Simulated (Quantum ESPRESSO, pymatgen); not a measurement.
# LaGa2: relaxed cells against the measured structure

The experiment: a structure determination of LaGa2 (Journal of the Less-Common Metals 64 185 1979; from the Crystallography Open Database) gives coordinates of symmetry P6/mmm and, in the standard setting, a = 4.3130 Å, c = 4.4150 Å; the temperature isn't stated. Of 2 other database entries left by a screen for date, conditions and known doubts (one for each paper, copies merged, outliers from papers on other subjects dropped), 2 agree within 0.3 % on the edges; their volumes differ by +0.1 to +0.3 %. The runs start from another database entry of the same phase, one of these (a = 4.3092 Å, c = 4.4251 Å). The calculations give a static lattice, without the thermal and zero-point expansion that the measured cell holds, so a cell somewhat smaller than measured can be the better one. The base settings aren't converged: a higher cutoff moves the PBEsol volume by +0.8 %. The base settings aren't converged: a denser mesh moves the PBEsol edges by up to 0.11 %. How near does each level of theory come, and at what cost?

Calculated with Quantum ESPRESSO 7.5; plane-wave DFT, scalar-relativistic, without spin-orbit coupling; levels PBEsol, LDA, vdW-DF-cx, rVV10, rev-vdW-DF2 and PBEsol-D3(BJ), program as each step says.

### 1. The structure

It takes space group P6/mmm (No. 191, hexagonal). The conventional cell has a = 4.309 Å, b = 4.309 Å, c = 4.425 Å, α = 90.00°, β = 90.00°, γ = 120.00°. La has 12 Ga at 3.33 Å nearest. Ga has 3 Ga at 2.49 Å and 6 La at 3.33 Å nearest. Farther neighbours are not listed.

Structure file:

```cif
data_structure
_symmetry_space_group_name_H-M 'P6/mmm'
_symmetry_Int_Tables_number 191
_cell_length_a 4.3092
_cell_length_b 4.3092
_cell_length_c 4.4251
_cell_angle_alpha 90.000
_cell_angle_beta 90.000
_cell_angle_gamma 120.000
_cell_volume 71.16
loop_
_atom_site_label
_atom_site_type_symbol
_atom_site_symmetry_multiplicity
_atom_site_Wyckoff_symbol
_atom_site_fract_x
_atom_site_fract_y
_atom_site_fract_z
_atom_site_occupancy
La1 La 1 a 0.00000 0.00000 0.00000 1
Ga1 Ga 2 d 0.66667 0.33333 0.50000 1
```

### 2. PBEsol, the base run (Quantum ESPRESSO, GBRV 1.5 ultrasoft)

The work starts with PBEsol at the base settings of this series. The cutoff is 544 eV.

pw.in

```
&control
  calculation = 'vc-relax'
  pseudo_dir = './'
  outdir = './tmp'
  disk_io = 'none'
  tstress = .true.
  tprnfor = .true.
  forc_conv_thr = 3.89e-04
  etot_conv_thr = 1.0e-4
  nstep = 60
/
&system
  ibrav = 0
  nat = 3
  ntyp = 2
  ecutwfc = 40
  ecutrho = 240
  occupations = 'smearing'
  smearing = 'fd'
  degauss = 0.00367
/
&electrons
  conv_thr = 1.5e-08
  mixing_beta = 0.4
  electron_maxstep = 120
/
&ions
/
&cell
  press_conv_thr = 0.15
/
ATOMIC_SPECIES
  La 138.905 la_pbesol_v1.uspp.F.UPF
  Ga 69.723 ga_pbesol_v1.4.uspp.F.UPF
CELL_PARAMETERS angstrom
  4.30920000 0.00000000 0.00000000
  -2.15460000 3.73187667 0.00000000
  0.00000000 0.00000000 4.42510000
ATOMIC_POSITIONS crystal
  La 0.00000000 0.00000000 0.00000000
  Ga 0.66666667 0.33333333 0.50000000
  Ga 0.33333333 0.66666667 0.50000000
K_POINTS automatic
  9 9 8 0 0 0
```

The run is started by

```console
OMP_NUM_THREADS=1 mpirun -n 4 pw.x -nk 4 -in pw.in > pw.x.log
```

Output:

```text
Program PWSCF v.7.5 starts

     This program is part of the open-source Quantum ESPRESSO suite
     for quantum simulation of materials; please cite
         "P. Giannozzi et al., J. Phys.:Condens. Matter 21 395502 (2009);
         "P. Giannozzi et al., J. Phys.:Condens. Matter 29 465901 (2017);
         "P. Giannozzi et al., J. Chem. Phys. 152 154105 (2020);
          URL
     in publications or presentations arising from this work. More details at

     Parallel version (MPI & OpenMP), running on       4 processor cores
     Number of MPI processes:                 4
     Threads/MPI process:                     1

     MPI processes distributed on     1 nodes
     67126 MiB available memory on the printing compute node when the environment starts

     Current dimensions of program PWSCF are:
     Max number of different atomic species (ntypx) = 10
     Max number of k-points (npk) =  40000
     Max angular momentum in pseudopotentials (lmaxx) =  4
     Message from routine setup:
     using ibrav=0 with symmetry is DISCOURAGED, use correct ibrav instead

     K-points division:     npool     =       4
     Subspace diagonalization in iterative solution of the eigenvalue problem:
     a serial algorithm will be used

     G-vector sticks info
     --------------------
     sticks:   dense  smooth     PW     G-vecs:    dense   smooth      PW
     Sum        1099     745    223                30023    16437    2725

     Using Slab Decomposition

     bravais-lattice index     =            0
     lattice parameter (alat)  =       8.1432  a.u.
     unit-cell volume          =     480.2237 (a.u.)^3
     number of atoms/cell      =            3
     number of atomic types    =            2
     number of electrons       =        49.00
     number of Kohn-Sham states=           30
     kinetic-energy cutoff     =      40.0000  Ry
     charge density cutoff     =     240.0000  Ry
     scf convergence threshold =      1.5E-08
     mixing beta               =       0.4000
     number of iterations used =            8  plain     mixing
     energy convergence thresh.=      1.0E-04
     force convergence thresh. =      3.9E-04
     press convergence thresh. =      1.5E-01
     Exchange-correlation= SLA  PW   PSX  PSC
                           (   1   4  10   8   0   0   0)
     nstep                     =           60

     celldm(1)=   8.143208  celldm(2)=   0.000000  celldm(3)=   0.000000
     celldm(4)=   0.000000  celldm(5)=   0.000000  celldm(6)=   0.000000

     crystal axes: (cart. coord. in units of alat)
               a(1) = (   1.000000   0.000000   0.000000 )
               a(2) = (  -0.500000   0.866025   0.000000 )
               a(3) = (   0.000000   0.000000   1.026896 )

     reciprocal axes: (cart. coord. in units 2 pi/alat)
               b(1) = (  1.000000  0.577350 -0.000000 )
               b(2) = (  0.000000  1.154701  0.000000 )
               b(3) = (  0.000000 -0.000000  0.973809 )

     PseudoPot. # 1 for La read from file:
     ./la_pbesol_v1.uspp.F.UPF
     Pseudo is Ultrasoft + core correction, Zval = 11.0
     Generated by new atomic code, or converted to UPF format
     Using radial grid of  995 points,  8 beta functions with:
                l(1) =   0
                l(2) =   0
                l(3) =   1
                l(4) =   1
                l(5) =   2
                l(6) =   2
                l(7) =   3
                l(8) =   3
     Q(r) pseudized with  8 coefficients,  rinner =    1.700   1.700   1.700
                                                       1.700   1.700   1.700
                                                       1.700

     PseudoPot. # 2 for Ga read from file:
     ./ga_pbesol_v1.4.uspp.F.UPF
     Pseudo is Ultrasoft + core correction, Zval = 19.0
     Generated by new atomic code, or converted to UPF format
     Using radial grid of  871 points,  6 beta functions with:
                l(1) =   0
                l(2) =   0
[...]
Q(r) pseudized with  8 coefficients,  rinner =    1.250   1.250   1.250
                                                       1.250   1.250

     atomic species   valence    mass     pseudopotential
     La               11.00   138.90500     La( 1.00)
     Ga               19.00    69.72300     Ga( 1.00)

     24 Sym. Ops., with inversion, found

   Cartesian axes

     site n.     atom                  positions (alat units)
         1        La     tau(   1) = (   0.0000000   0.0000000   0.0000000  )
         2        Ga     tau(   2) = (   0.5000000   0.2886751   0.5134480  )
         3        Ga     tau(   3) = (  -0.0000000   0.5773503   0.5134480  )

     number of k points=    60  Fermi-Dirac smearing, width (Ry)=  0.0037
     [... k-point list left out ...]

     Dense  grid:    30023 G-vectors     FFT dimensions: (  45,  45,  45)

     Smooth grid:    16437 G-vectors     FFT dimensions: (  36,  36,  36)

     Estimated max dynamical RAM per process >     115.48 MB

     Estimated total dynamical RAM >     439.91 MB

     Initial potential from superposition of free atoms

     starting charge      46.9706, renormalised to      49.0000

     negative rho (up, down):  8.029E-02 0.000E+00
     Starting wfcs are   44 randomized atomic wfcs

[...]
Generated by new atomic code, or converted to UPF format
     Using radial grid of  995 points,  8 beta functions with:
[...]
Q(r) pseudized with  8 coefficients,  rinner =    1.700   1.700   1.700
                                                       1.700   1.700   1.700
                                                       1.700

     PseudoPot. # 2 for Ga read from file:
     ./ga_pbesol_v1.4.uspp.F.UPF
     Pseudo is Ultrasoft + core correction, Zval = 19.0
     Generated by new atomic code, or converted to UPF format
     Using radial grid of  871 points,  6 beta functions with:
[...]
l(2) =   0
                l(3) =   1
                l(4) =   1
                l(5) =   2
                l(6) =   2
     Q(r) pseudized with  8 coefficients,  rinner =    1.250   1.250   1.250
                                                       1.250   1.250

     atomic species   valence    mass     pseudopotential
     La               11.00   138.90500     La( 1.00)
     Ga               19.00    69.72300     Ga( 1.00)

     24 Sym. Ops., with inversion, found

   Cartesian axes

     site n.     atom                  positions (alat units)
         1        La     tau(   1) = (  -0.0000000   0.0000000  -0.0000000  )
         2        Ga     tau(   2) = (   0.4948352   0.2856932   0.5064793  )
         3        Ga     tau(   3) = (  -0.0000000   0.5713865   0.5064793  )

     number of k points=    60  Fermi-Dirac smearing, width (Ry)=  0.0037
     [... k-point list left out ...]

     Dense  grid:    29201 G-vectors     FFT dimensions: (  40,  40,  45)

     Smooth grid:    15885 G-vectors     FFT dimensions: (  36,  36,  36)

     Estimated max dynamical RAM per process >     111.85 MB

     Estimated total dynamical RAM >     425.99 MB

     Initial potential from superposition of free atoms

     starting charge      46.9706, renormalised to      49.0000

[...]
Starting wfcs are   44 randomized atomic wfcs

[...]
per-process dynamical memory:    76.4 Mb

     Self-consistent Calculation

[...]
c_bands:  2 eigenvalues not converged
     c_bands:  2 eigenvalues not converged
     c_bands:  4 eigenvalues not converged
     c_bands:  3 eigenvalues not converged
     c_bands:  1 eigenvalues not converged
     c_bands:  1 eigenvalues not converged
     c_bands:  2 eigenvalues not converged
[...]
total energy              =    -932.33093947 Ry
[...]
iteration # 11     ecut=    40.00 Ry     beta= 0.40
     Davidson diagonalization with overlap
     c_bands:  1 eigenvalues not converged
     ethr =  5.36E-10,  avg # of iterations =  5.6

[...]
total cpu time spent up to now is      169.8 secs

     total energy              =    -932.33093974 Ry
     estimated scf accuracy    <       0.00000005 Ry

     iteration # 12     ecut=    40.00 Ry     beta= 0.40
     Davidson diagonalization with overlap
     ethr =  9.81E-11,  avg # of iterations =  3.9

[...]
total cpu time spent up to now is      171.7 secs

     total energy              =    -932.33093975 Ry
     estimated scf accuracy    <          4.4E-09 Ry

     iteration # 13     ecut=    40.00 Ry     beta= 0.40
     Davidson diagonalization with overlap
     ethr =  8.93E-12,  avg # of iterations =  4.4

     negative rho (up, down):  6.001E-02 0.000E+00

     total cpu time spent up to now is      174.0 secs

     total energy              =    -932.33093975 Ry
     estimated scf accuracy    <          6.8E-10 Ry

     iteration # 14     ecut=    40.00 Ry     beta= 0.40
     Davidson diagonalization with overlap
     ethr =  1.38E-12,  avg # of iterations =  3.6

     negative rho (up, down):  6.001E-02 0.000E+00

     total cpu time spent up to now is      175.9 secs

     total energy              =    -932.33093975 Ry
     estimated scf accuracy    <          1.4E-09 Ry

     iteration # 15     ecut=    40.00 Ry     beta= 0.40
     Davidson diagonalization with overlap
     ethr =  1.38E-12,  avg # of iterations =  3.7

     negative rho (up, down):  6.001E-02 0.000E+00

     total cpu time spent up to now is      177.8 secs

     End of self-consistent calculation
     [... eigenvalues left out ...]
     the Fermi energy is    11.6766 ev

!    total energy              =    -932.33093975 Ry
     estimated scf accuracy    <          1.1E-10 Ry
     smearing contrib. (-TS)   =      -0.00091511 Ry
     internal energy E=F+TS    =    -932.33002464 Ry

     The total energy is F=E-TS. E is the sum of the following terms:
     one-electron contribution =    -785.60276653 Ry
     hartree contribution      =     414.75304208 Ry
     xc contribution           =    -144.91470615 Ry
     ewald contribution        =    -416.56559405 Ry

     convergence has been achieved in  15 iterations

     negative rho (up, down):  6.001E-02 0.000E+00

     Forces acting on atoms (cartesian axes, Ry/au):

     atom    1 type  1   force =     0.00000000    0.00000000   -0.00000000
     atom    2 type  2   force =    -0.00000000   -0.00000000   -0.00000000
     atom    3 type  2   force =     0.00000000    0.00000000   -0.00000000

     Total force =     0.000000     Total SCF correction =     0.000000

     Computing stress (Cartesian axis) and pressure

     negative rho (up, down):  6.001E-02 0.000E+00
          total   stress  (Ry/bohr**3)                   (kbar)     P=        0.50
   0.00000335  -0.00000000  -0.00000000            0.49       -0.00       -0.00
  -0.00000000   0.00000335  -0.00000000           -0.00        0.49       -0.00
  -0.00000000  -0.00000000   0.00000345           -0.00       -0.00        0.51

     Message from routine punch:
     Nothing written, as per user request (disk_io='none')

     [... timings left out ...]
=------------------------------------------------------------------------------=
   JOB DONE.
=------------------------------------------------------------------------------=
Note: The following floating-point exceptions are signalling: IEEE_UNDERFLOW_FLAG
Note: The following floating-point exceptions are signalling: IEEE_UNDERFLOW_FLAG
Note: The following floating-point exceptions are signalling: IEEE_UNDERFLOW_FLAG
Note: The following floating-point exceptions are signalling: IEEE_UNDERFLOW_FLAG
```

It took 3 min on 4 MPI ranks of Arm Neoverse V1, shared host; peak memory 0.67 GiB; 12 min of CPU time.

Step by step:

```
step  energy less that of the first step (eV)  largest force (eV/Å)  volume (Å³)
   1                                   0.0000                0.0000        71.16
   2                                  -0.0108                0.0000        70.29
   3                                  -0.0180                0.0000        68.95
   4                                  -0.0181                0.0000        68.81
   5                                  -0.0182                0.0000        68.75
   6                                  -0.0183                0.0000        68.73
   7                                  -0.0183                0.0000        68.74
   8                                  -0.0183                0.0000        68.75
   9                                  -0.0096                0.0000        68.75
```

| conventional cell, symmetrised | before | after | change |
| --- | --- | --- | --- |
| a (Å) | 4.309 | 4.265 | -1.0 % |
| b (Å) | 4.309 | 4.265 | -1.0 % |
| c (Å) | 4.425 | 4.365 | -1.4 % |
| volume (Å³/atom) | 23.72 | 22.92 | -3.4 % |

The relaxed structure:

```cif
data_structure
_symmetry_space_group_name_H-M 'P 1'
_symmetry_Int_Tables_number 1
_cell_length_a 4.2647
_cell_length_b 4.2647
_cell_length_c 4.3650
_cell_angle_alpha 90.000
_cell_angle_beta 90.000
_cell_angle_gamma 120.000
_cell_volume 68.75
loop_
_atom_site_label
_atom_site_type_symbol
_atom_site_fract_x
_atom_site_fract_y
_atom_site_fract_z
_atom_site_occupancy
La1 La 0.00000 0.00000 0.00000 1
Ga2 Ga 0.66667 0.33333 0.50000 1
Ga3 Ga 0.33333 0.66667 0.50000 1
```

Quantum ESPRESSO ends a cell relaxation with one calculation on a basis chosen anew, whose energy isn't comparable with those of the walk. The program keeps the symmetry of the start, so no distortion to lower symmetry was tested.

Conventional cell: a = 4.2647 Å (-1.12 %), c = 4.3650 Å (-1.13 %); volume 22.918 Å³ an atom.

PBEsol: volume error -3.3 %.

### 3. LDA

LDA binds too strongly as a rule, so it should give a small cell.

Changes to pw.in since step 2:

```diff
@@ -32,4 +32,4 @@
 ATOMIC_SPECIES
-  La 138.905 la_pbesol_v1.uspp.F.UPF
-  Ga 69.723 ga_pbesol_v1.4.uspp.F.UPF
+  La 138.905 la_lda_v1.uspp.F.UPF
+  Ga 69.723 ga_lda_v1.4.uspp.F.UPF
 CELL_PARAMETERS angstrom
```

Output:

```text
[banner, memory and clock lines left out]
Program PWSCF v.7.5 starts

          URL

     Message from routine setup:
     using ibrav=0 with symmetry is DISCOURAGED, use correct ibrav instead

     G-vector sticks info

     bravais-lattice index     =            0
     lattice parameter (alat)  =       8.1432  a.u.
     unit-cell volume          =     480.2237 (a.u.)^3
     number of atoms/cell      =            3
[...]
negative rho (up, down):  6.642E-02 0.000E+00
          total   stress  (Ry/bohr**3)                   (kbar)     P=        0.66
[...]
0.00000000   0.00000448  -0.00000000            0.00        0.66       -0.00
  -0.00000000  -0.00000000   0.00000440           -0.00       -0.00        0.65

     Message from routine punch:
     Nothing written, as per user request (disk_io='none')

     [... timings left out ...]
Note: The following floating-point exceptions are signalling: IEEE_UNDERFLOW_FLAG
[key lines of the parts left out:]
!    total energy              =    -932.31822144 Ry
the Fermi energy is    11.9349 ev
convergence has been achieved in  13 iterations
```

It took 2.9 min on 4 MPI ranks; peak memory 0.67 GiB; 12 min of CPU time.

Conventional cell: a = 4.2191 Å (-2.18 %), c = 4.3304 Å (-1.92 %); volume 22.252 Å³ an atom.

LDA: volume error -6.1 %, against -3.3 % for PBEsol; the edges move by 1.07 % at most.

### 4. vdW-DF-cx

vdW-DF-cx is a nonlocal functional that holds dispersion in the density itself; it runs on the PBE potentials.

Changes to pw.in since step 3:

```diff
@@ -20,2 +20,3 @@
   degauss = 0.00367
+  input_dft = 'vdw-df-cx'
 /
@@ -32,4 +33,4 @@
 ATOMIC_SPECIES
-  La 138.905 la_lda_v1.uspp.F.UPF
-  Ga 69.723 ga_lda_v1.4.uspp.F.UPF
+  La 138.905 la_pbe_v1.uspp.F.UPF
+  Ga 69.723 ga_pbe_v1.4.uspp.F.UPF
 CELL_PARAMETERS angstrom
```

Output:

```text
[banner, memory and clock lines left out]
Program PWSCF v.7.5 starts

          URL

     IMPORTANT: XC functional enforced from input :
     Exchange-correlation= VDW-DF-CX
                           (   1   4  27   0   1   0   0)
     Any further DFT definition will be discarded
     Please, verify this is what you really want

     Message from routine setup:
     using ibrav=0 with symmetry is DISCOURAGED, use correct ibrav instead

[...]
0.00000000   0.00000000   0.00000399            0.00        0.00        0.59

     Message from routine punch:
     Nothing written, as per user request (disk_io='none')

     [... timings left out ...]
Note: The following floating-point exceptions are signalling: IEEE_UNDERFLOW_FLAG
Note: The following floating-point exceptions are signalling: IEEE_UNDERFLOW_FLAG
Note: The following floating-point exceptions are signalling: IEEE_UNDERFLOW_FLAG
Note: The following floating-point exceptions are signalling: IEEE_UNDERFLOW_FLAG
[key lines of the parts left out:]
!    total energy              =    -931.70378650 Ry
the Fermi energy is    11.7563 ev
convergence has been achieved in  16 iterations
```

It took 3.6 min on 4 MPI ranks; peak memory 0.69 GiB; 15 min of CPU time.

Conventional cell: a = 4.2631 Å (-1.16 %), c = 4.3593 Å (-1.26 %); volume 22.870 Å³ an atom.

vdW-DF-cx: volume error -3.5 %, against -3.3 % for PBEsol; the edges move by 0.13 % at most.

(Part 1 of 2 ends here.)

[Logs are printed without paths, hosts, clocks, repeated set-up lines and the standing remarks that a program may print on its own settings, such as how far it seeks lower states.]

[Hosts, paths, dates, database ids (printed as entryN), source tags and the programs' standing remarks are cut or masked in the printed files.]

[Quantum ESPRESSO's closing line is left out.]
